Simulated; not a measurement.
# Calculated records

**GaP (R-3m): from the cell to its phonons**

It takes space group R-3m (No. 166, trigonal). Conventional cell: a = 3.794 Å, b = 3.794 Å, c = 18.875 Å, α = 90.00°, β = 90.00°, γ = 120.00°. Nearest to Ga lie 3 P at 2.35 Å and 1 Ga at 2.42 Å. Nearest to P lie 1 P at 2.19 Å and 3 Ga at 2.35 Å. Farther neighbours are not listed.

```xyz
4
Lattice="1.8969 1.0952 6.2915 -1.8969 1.0952 6.2915 0.0000 -2.1904 6.2915" Properties=species:S:1:pos:R:3 pbc="T T T"
Ga    0.0000    0.0000    8.2278
Ga    0.0000    0.0000   10.6468
P     0.0000    0.0000    1.0955
P     0.0000    0.0000   17.7791
```

```
method                                                  : DFT LDA, scalar-relativistic, plane waves, PseudoDojo norm-conserving pseudopotentials
program                                                 : unnamed code
settings of one run                                     : cutoff 1088.46 eV, 9×9×9 k-mesh, fixed occupations
cost                                                    : 1 run, 57 min in all on 4 threads of Arm Neoverse N1, shared host (the runs of this entry)
notes                                                   : The program’s warnings: field response mesh resolution. With the field response the log warns that the k mesh is coarse for the force constants too, so the frequencies may not be converged. These are harmonic frequencies at zero temperature: anharmonic shifts, linewidths and thermal expansion are left out.
space group (within 0.01 Å)                             : R-3m
volume per atom                                         : 19.6 Å³
gap on the k-mesh                                       : 0.748 eV
highest optical mode at the zone centre (no LO-TO term) : 464 cm⁻¹
top of the zone-centre spectrum with the field          : 464 cm⁻¹
lowest optical zone-centre mode                         : 71.2 cm⁻¹
mean high-frequency dielectric constant                 : 12.6
mean static dielectric constant                         : 13.6
largest Born charge (third of the trace)                : 1.35 e
imaginary modes at Γ (the only wavevector solved)       : none
```

The structure is stable against zone-centre distortions, since no mode there is imaginary; other wavevectors were not solved, so zone-boundary instabilities are untested. Without the field, the optical modes at Γ span 71 to 464 cm⁻¹.

[Logs are printed without paths, hosts, clocks, repeated set-up lines and the standing remarks that a program may print on its own settings, such as how far it seeks lower states.]

[Hosts, paths, dates, database ids (printed as entryN), source tags and the programs' standing remarks are cut or masked in the printed files.]
